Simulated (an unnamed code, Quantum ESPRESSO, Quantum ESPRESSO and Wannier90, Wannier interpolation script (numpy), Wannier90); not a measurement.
# GaSb: spin Hall conductivity from Wannier functions

Aim: the intrinsic spin Hall conductivity of GaSb and its change with filling.

Calculated with Quantum ESPRESSO and Wannier90; PBE, plane waves, spinors with spin–orbit coupling; Wannier interpolation.

This is a report of a sequence of runs, with most program output left out.

The database entry behind the starting cell differs from later determinations by our own check (about 0.4 % long), so it need not match the best structure at ambient conditions.

## (1) The structure

It takes space group F-43m (No. 216, cubic). Conventional cell: a = 6.118 Å, b = 6.118 Å, c = 6.118 Å, α = 90.00°, β = 90.00°, γ = 90.00°. Nearest to Ga lie 4 Sb at 2.65 Å. Sb has 4 Ga at 2.65 Å nearest. Farther neighbours are not listed.

The cell is taken from the Crystallography Open Database. 

## (2) Self-consistent run

Without spin–orbit coupling the spin Hall conductivity of a non-magnetic crystal vanishes, so the run uses two-component states. It also sets the energy scale for the windows of the Wannier step.

The input, scf.in:

```
&control
  calculation = 'scf', prefix = 'w', outdir = './tmp', pseudo_dir = './pseudo'
/
&system
  ibrav = 0, nat = 2, ntyp = 2
  ecutwfc = 68
  occupations = 'smearing', smearing = 'fd', degauss = 0.003675
  nbnd = 39
  noncolin = .true., lspinorb = .true.
/
&electrons
  conv_thr = 1e-09, mixing_beta = 0.4, mixing_mode = 'local-TF', electron_maxstep = 100
/
CELL_PARAMETERS angstrom
 0.00000000 3.05900000 3.05900000
 3.05900000 0.00000000 3.05900000
 3.05900000 3.05900000 0.00000000
ATOMIC_SPECIES
 Ga 1.0 Ga.upf
 Sb 1.0 Sb.upf
ATOMIC_POSITIONS crystal
 Ga 0.00000000 0.00000000 0.00000000
 Sb 0.25000000 0.25000000 0.25000000
K_POINTS automatic
 4 4 4 0 0 0
```

The run is started by

```bash
> OMP_NUM_THREADS=1 mpirun -n 2 pw.x -nk 2 -in scf.in > scf.out
```

Elapsed: 23 s, on 2 MPI ranks of Arm Neoverse V2, shared host.

This step gave:

```
Fermi energy : 8.585 eV
```

The run, held to time reversal, converged; its Fermi energy lies at 8.59 eV on this program's zero.

## (3) Reference path

A path that lies mostly off the mesh serves as the test of the interpolation.

The input, bands.in:

```
&control
  calculation = 'bands', prefix = 'w', outdir = './tmp', pseudo_dir = './pseudo', verbosity = 'low'
/
&system
  ibrav = 0, nat = 2, ntyp = 2
  ecutwfc = 68
  occupations = 'smearing', smearing = 'fd', degauss = 0.003675
  nbnd = 39
  noncolin = .true., lspinorb = .true.
/
&electrons
  conv_thr = 1e-09, mixing_beta = 0.4, mixing_mode = 'local-TF', electron_maxstep = 100, diago_full_acc = .true.
/
CELL_PARAMETERS angstrom
 0.00000000 3.05900000 3.05900000
 3.05900000 0.00000000 3.05900000
 3.05900000 3.05900000 0.00000000
ATOMIC_SPECIES
 Ga 1.0 Ga.upf
 Sb 1.0 Sb.upf
ATOMIC_POSITIONS crystal
 Ga 0.00000000 0.00000000 0.00000000
 Sb 0.25000000 0.25000000 0.25000000
K_POINTS crystal_b
6
 0.00000000 0.00000000 0.00000000 10
 -0.50000000 -0.50000000 0.00000000 10
 -0.37500000 -0.37500000 0.25000000 10
 -0.37500000 0.00000000 0.37500000 10
 0.00000000 0.00000000 0.00000000 10
 -0.00000000 -0.00000000 0.50000000 10
```

The run is started by

```bash
> OMP_NUM_THREADS=1 mpirun -n 2 pw.x -nk 2 -in bands.in > bands.out
```

Run time: 2 min. Hardware: 2 MPI ranks.

## (4) Non-self-consistent run

This interface needs every point of a uniform mesh, without symmetry, and many empty states for the outer window.

The input, nscf.in:

```
&control
  calculation = 'nscf', prefix = 'w', outdir = './tmp', pseudo_dir = './pseudo', verbosity = 'low'
/
&system
  ibrav = 0, nat = 2, ntyp = 2
  ecutwfc = 68
  occupations = 'smearing', smearing = 'fd', degauss = 0.003675
  nbnd = 46
  noncolin = .true., lspinorb = .true.
  nosym = .true., noinv = .true.
/
&electrons
  conv_thr = 1e-09, mixing_beta = 0.4, mixing_mode = 'local-TF', electron_maxstep = 100, diago_full_acc = .true.
/
CELL_PARAMETERS angstrom
 0.00000000 3.05900000 3.05900000
 3.05900000 0.00000000 3.05900000
 3.05900000 3.05900000 0.00000000
ATOMIC_SPECIES
 Ga 1.0 Ga.upf
 Sb 1.0 Sb.upf
ATOMIC_POSITIONS crystal
 Ga 0.00000000 0.00000000 0.00000000
 Sb 0.25000000 0.25000000 0.25000000
K_POINTS crystal
64
 0.0000000000 0.0000000000 0.0000000000 0.01562500
 0.0000000000 0.0000000000 0.2500000000 0.01562500
 0.0000000000 0.0000000000 0.5000000000 0.01562500
 ... (the rest of the uniform mesh)
```

The run is started by

```bash
> OMP_NUM_THREADS=1 mpirun -n 2 pw.x -nk 2 -in nscf.in > nscf.out
```

It took 3 min on 2 MPI ranks; 6 min of CPU time.

## (5) Overlaps, projections and spin matrices

Overlaps between neighbouring points give spreads and the position operator; the spin matrices serve the spin current.

The input, pw2wan.in:

```
&inputpp
  outdir = './tmp', prefix = 'w', seedname = 'w'
  write_mmn = .true., write_amn = .true., write_spn = .true., spn_formatted = .true.
/
```

The run is started by

```bash
> OMP_NUM_THREADS=1 mpirun -n 2 pw2wannier90.x -in pw2wan.in > pw2wannier90.out
```

It took 26 s on 2 MPI ranks.

## (6) Subspace and localisation

Wannier90 first disentangles the subspace, then fixes the gauge.

The input, w.win:

```
num_wann = 16
num_bands = 26
exclude_bands = 1-20
dis_win_max = 17.89
dis_froz_max = 11.11
dis_num_iter = 200
dis_conv_tol = 1e-7
dis_mix_ratio = 0.8
num_iter = 200
conv_tol = 1e-6
conv_window = 4
num_print_cycles = 50
guiding_centres = true
spinors = true
spn_formatted = true
write_u_matrices = true
begin projections
f=0.000000,0.000000,0.000000:s;p
f=0.250000,0.250000,0.250000:s;p
end projections
begin unit_cell_cart
ang
 0.00000000 3.05900000 3.05900000
 3.05900000 0.00000000 3.05900000
 3.05900000 3.05900000 0.00000000
end unit_cell_cart
begin atoms_frac
Ga 0.00000000 0.00000000 0.00000000
Sb 0.25000000 0.25000000 0.25000000
end atoms_frac
mp_grid = 4 4 4
begin kpoints
 0.0000000000 0.0000000000 0.0000000000
 0.0000000000 0.0000000000 0.2500000000
 0.0000000000 0.0000000000 0.5000000000
 ... (the rest of the uniform mesh)
end kpoints
```

The run is started by

```bash
> OMP_NUM_THREADS=1 mpirun -n 2 wannier90.x w > wannier90.out
```

Numbers from this step:

- gauge-invariant spread: 30.38 Å²
- diagonal spread: 0.2175 Å²
- off-diagonal spread: 16.10 Å²
- total spread: 46.70 Å²

## (7) Check of the interpolation

Before any sum the model is held against the path.

The input, w.win:

```
(the same file with)
geninterp = true
```

The run is started by

```bash
> OMP_NUM_THREADS=1 postw90.x w > geninterp.out
```

Wannier model against the run's bands. The electronic bands at the labelled points (eV, zero at the Fermi level; # counts the bands kept):

| point | #3 | #4 | #5 | #6 | #7 | #8 | #9 | #10 |
| --- | --- | --- | --- | --- | --- | --- | --- | --- |
| Γ | -0.17 | -0.17 | 0.01 | 0.01 | 0.01 | 0.01 | 2.41 | 2.41 |
| halfway | -2.04 | -2.04 | -1.75 | -1.75 | 1.04 | 1.04 | 2.50 | 2.50 |
| X | -2.93 | -2.93 | -2.68 | -2.68 | 0.69 | 0.69 | 1.03 | 1.03 |
| halfway | -3.35 | -3.18 | -2.72 | -2.69 | 0.77 | 0.83 | 1.88 | 1.94 |
| U | -3.80 | -3.58 | -2.47 | -2.44 | 0.84 | 0.89 | 3.62 | 3.77 |
| halfway | -3.79 | -3.53 | -2.96 | -2.85 | 2.84 | 3.13 | 3.60 | 3.66 |
| K | -3.80 | -3.58 | -2.47 | -2.44 | 0.84 | 0.89 | 3.62 | 3.77 |
| halfway | -2.93 | -2.71 | -1.00 | -0.97 | 1.75 | 1.89 | 3.68 | 3.70 |
| Γ | -0.17 | -0.17 | 0.01 | 0.01 | 0.01 | 0.01 | 2.41 | 2.41 |
| halfway | -1.15 | -1.15 | -0.72 | -0.72 | 0.59 | 0.59 | 3.37 | 3.37 |
| L | -1.59 | -1.59 | -1.18 | -1.18 | 0.19 | 0.19 | 3.49 | 3.49 |

The same for DFT:

| point | #3 | #4 | #5 | #6 | #7 | #8 | #9 | #10 |
| --- | --- | --- | --- | --- | --- | --- | --- | --- |
| Γ | -0.17 | -0.17 | 0.01 | 0.01 | 0.01 | 0.01 | 2.41 | 2.41 |
| X | -2.93 | -2.93 | -2.68 | -2.68 | 0.69 | 0.69 | 1.03 | 1.03 |
| U | -3.95 | -3.75 | -2.42 | -2.40 | 1.17 | 1.20 | 3.59 | 3.72 |
| K | -3.95 | -3.75 | -2.42 | -2.40 | 1.17 | 1.20 | 3.59 | 3.72 |
| Γ | -0.17 | -0.17 | 0.01 | 0.01 | 0.01 | 0.01 | 2.41 | 2.41 |
| L | -1.59 | -1.59 | -1.18 | -1.18 | 0.19 | 0.19 | 3.47 | 3.47 |

Read from the output:

* miss along the path near the Fermi energy, r.m.s.: 0.096 eV
* miss along the path near the Fermi energy, largest: 0.3273 eV

## (8) Sums over the zone

Now the model is summed over the zone. Several meshes show the convergence; the finer ones use the symmetry of the state to skip equivalent points.

A script takes Wannier90's subspace and gauge as they are, with no iterations of its own, and reads the exact spin matrices. Pairs of states closer than 0.02 eV are damped in the spin and orbital sums (the key broadening serves the optics alone). Meshes are rounded to multiples of the Wannier mesh, and the results are averaged over the point group, which imposes its zeros and equalities. 

The input, berry.in:

```
seed = w
model = wannier90
reduce_mesh = true
fermi_energy = 8.58517
temperature = 100
threads = 2
electrons = 8
meshes = 28 28 28  60 60 60  88 88 88
outer_window = -3.31 17.89
frozen_window = -3.31 11.11
broadening = 0.05
plane = -0.5 -0.0 -0.5  1 0 0  0 0 1
plane_points = 61
node_window = 0.2
node_mesh = 14
```

The run is started by

```bash
> python berry.py berry.in
```

Run time: 17 s. Hardware: 2 threads; peak memory 0.12 GiB; 32 s of CPU time.

The model misses the run's bands near the Fermi energy by more than 50 meV r.m.s. or 400 meV, so its sums are not taken as properties.

Numbers from this step:

| Property | Result |
| --- | --- |
| least singular value of the projections | 0.2966 |
| miss along the path near the Fermi energy, r.m.s. | 0.096 eV |
| miss along the path near the Fermi energy, largest | 0.3273 eV |

## (9) Spin Hall conductivity by postw90

postw90 gives one component by its own formula, as a check of size and sign.

The input, w.win:

```
(the same file with)
berry = true
berry_task = shc
shc_method = qiao
berry_kmesh = 28 28 28
shc_alpha = 1
shc_beta = 2
shc_gamma = 3
kubo_adpt_smr = false
kubo_smr_fixed_en_width = 0.05
fermi_energy_min = 7.5852
fermi_energy_max = 9.5852
fermi_energy_step = 0.1
```

The run is started by

```bash
> OMP_NUM_THREADS=1 mpirun -n 2 postw90.x w > shc.out
```

T = 0 K, mesh [28, 28, 28]. The spin Hall conductivity, z:xy by shift of the Fermi energy, zero at the Fermi energy typed for the model:

| shift of the Fermi energy (eV) | spin Hall conductivity, z:xy ((hbar/e) S/cm) |
| --- | --- |
| -1.000 | 179 |
| -0.900 | 257 |
| -0.800 | 135 |
| -0.700 | 132 |
| -0.600 | 31.3 |
| -0.500 | 156 |
| -0.400 | 286 |
| -0.300 | 300 |
| -0.200 | 306 |
| -0.100 | 333 |
| 0.000 | 422 |
| 0.100 | 388 |
| 0.200 | 389 |
| 0.300 | 466 |
| 0.400 | 352 |
| 0.500 | 272 |
| 0.600 | 418 |
| 0.700 | 533 |
| 0.800 | 73.3 |
| 0.900 | -16.7 |
| 1.000 | -46.2 |

The scan is centred on the Fermi energy typed for the model. At zero temperature and on this coarse mesh it is a rough check.

## (10) Outcome

```
Hall conductivities : none obtained
```

**Reading.** No Hall value is taken from this chain: the model missed its limits, as told above.

[Logs and program files are shortened in this print: banners, set-up blocks, solver, clock and traceback lines can be left out without a mark of their own.]

[Logs are printed without paths, hosts, clocks, repeated set-up lines and the standing remarks that a program may print on its own settings, such as how far it seeks lower states.]

[Hosts, paths, dates, database ids (printed as entryN), source tags and the programs' standing remarks are cut or masked in the printed files.]

[Where a cell is said to come from a database of computed structures, the database is the Materials Project.]

[Lattice constants of own cells that a recipe calls measured were typed without a cited source.]

[This study's Quantum ESPRESSO runs used version 7.5.]
